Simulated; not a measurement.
## Supercells of Zr2CO2 MXene, 4 layers (80 atoms): plane waves and support functions

The cell holds 80 atoms: 16 C, 32 Zr and 32 O. Cell: a = 6.752 Å, b = 6.752 Å, c = 40.780 Å, α = 90.0°, β = 90.0°, γ = 120.0°. It derives from Zr2CO2 (Zr2CO2 MXene). 4 layers of Zr2CO2 MXene (a = 3.31 A), 2 x 2 cells, biaxial strain +2 %, every second layer slid by 0.833 of a1 + 2 a2; facing atoms 2.84, 2.72, 2.82 A apart; 14 A of vacuum. Regions: layer 1, 20 atoms (4 C, 8 Zr and 8 O); layer 2, 20 atoms (4 C, 8 Zr and 8 O); layer 3, 20 atoms (4 C, 8 Zr and 8 O); layer 4, 20 atoms (4 C, 8 Zr and 8 O). Vacuum lies along c.

```
method                                           : Kohn-Sham DFT, LDA, PAW (set soft_2), plane waves (and 2 further levels or steps)
program                                          : unnamed code
settings of one run                              : cutoff 420 eV, 3×3×1 k-mesh, fixed occupations, threads 32, outputs asked (dos, eigenvalues, forces, populations), repeats 1×1×1
cost                                             : 10 runs, 12 min in all on 1 × NVIDIA GB200 with 32 threads of Arm Neoverse V2, shared host (the runs of this entry)
notes                                            : The geometry was built by rule and isn’t relaxed at this level: its force components are 0.55 eV/Å r.m.s. Beside vacuum, support functions can miss their usual error bounds without a warning.
free energy per atom                             : -1902.8781 eV/atom
r.m.s. force component                           : 0.5541 eV/Å
spacing of highest filled and lowest empty level : 0.7632 eV
wall time of the 10 DFT runs                     : 12 min
```

Repeating the cell at Γ samples more k-points: in plane waves the energy difference from the dense mesh goes from 241 meV/atom at 80 atoms to 0 at 720, and the force difference from 195 to 0.016 meV/Å; the gap goes from 0.432 to 0.763 eV. The largest repeat holds the very k-points of the reference's mesh, so its agreement is an identity, not a test of convergence. With plane waves, the time grows as the 1.2 power of the atom count between the two largest sizes, 80 and 720 atoms. The smaller run is short enough for fixed overheads to flatten this slope.

## Generalised stacking fault on (110) of BePd (80 atoms): repeated cells from small to large

The cell holds 80 atoms: 40 Be and 40 Pd. Its edges and angles: a = 5.626 Å, b = 7.956 Å, c = 19.896 Å, α = 90.0°, β = 88.6°, γ = 90.0°. It derives from BePd (CsCl-type). CsCl-type BePd (a = 2.813 A), cell with z along [110], 2 x 2 x 5 periods; the third cell vector is tilted by 0.167 of [001] and lengthened by 0 A, so the cell holds one fault; displaced by a Gaussian of 0.01 A. The structure's axis is c.

```
method                      : Kohn-Sham DFT, RPBE, PAW (set soft_2), plane waves (and 1 further level or step)
program                     : unnamed code
settings of one run         : cutoff 420 eV, 6×5×2 k-mesh, Fermi-Dirac occupations, smearing width 0.1 eV, threads 32, outputs asked (dos, eigenvalues, forces, populations, stress), repeats 1×1×1
cost                        : 7 runs, 82 s in all on 1 × NVIDIA GB200 with 32 threads of Arm Neoverse V2, shared host (the runs of this entry)
notes                       : Each time is a single run, so ratios and crossover are rough. 319 levels are partly filled, by over 2 % (on the run’s k-points), as in a metal. The geometry was built by rule, was displaced at random and isn’t relaxed at this level: its force components are 0.19 eV/Å r.m.s. The host structure and its lattice constant were typed by rule, without a check against the phase diagram.
free energy per atom        : -3537.6760 eV/atom
density                     : 8.611 g/cm³
pressure                    : 7.494 GPa
r.m.s. force component      : 0.1933 eV/Å
wall time of the 7 DFT runs : 82 s
```

Repeating the cell at Γ samples more k-points: in plane waves the energy difference from the dense mesh goes from 279 meV/atom at 80 atoms to -0.400 at 960, and the force difference from 91 to 3.8 meV/Å. With plane waves, the time grows as the 1.6 power of the atom count between the two largest sizes, 480 and 960 atoms. The smaller run is short enough for fixed overheads to flatten this slope.

[Logs are printed without paths, hosts, clocks, repeated set-up lines and the standing remarks that a program may print on its own settings, such as how far it seeks lower states.]

[Hosts, paths, dates, database ids (printed as entryN), source tags and the programs' standing remarks are cut or masked in the printed files.]
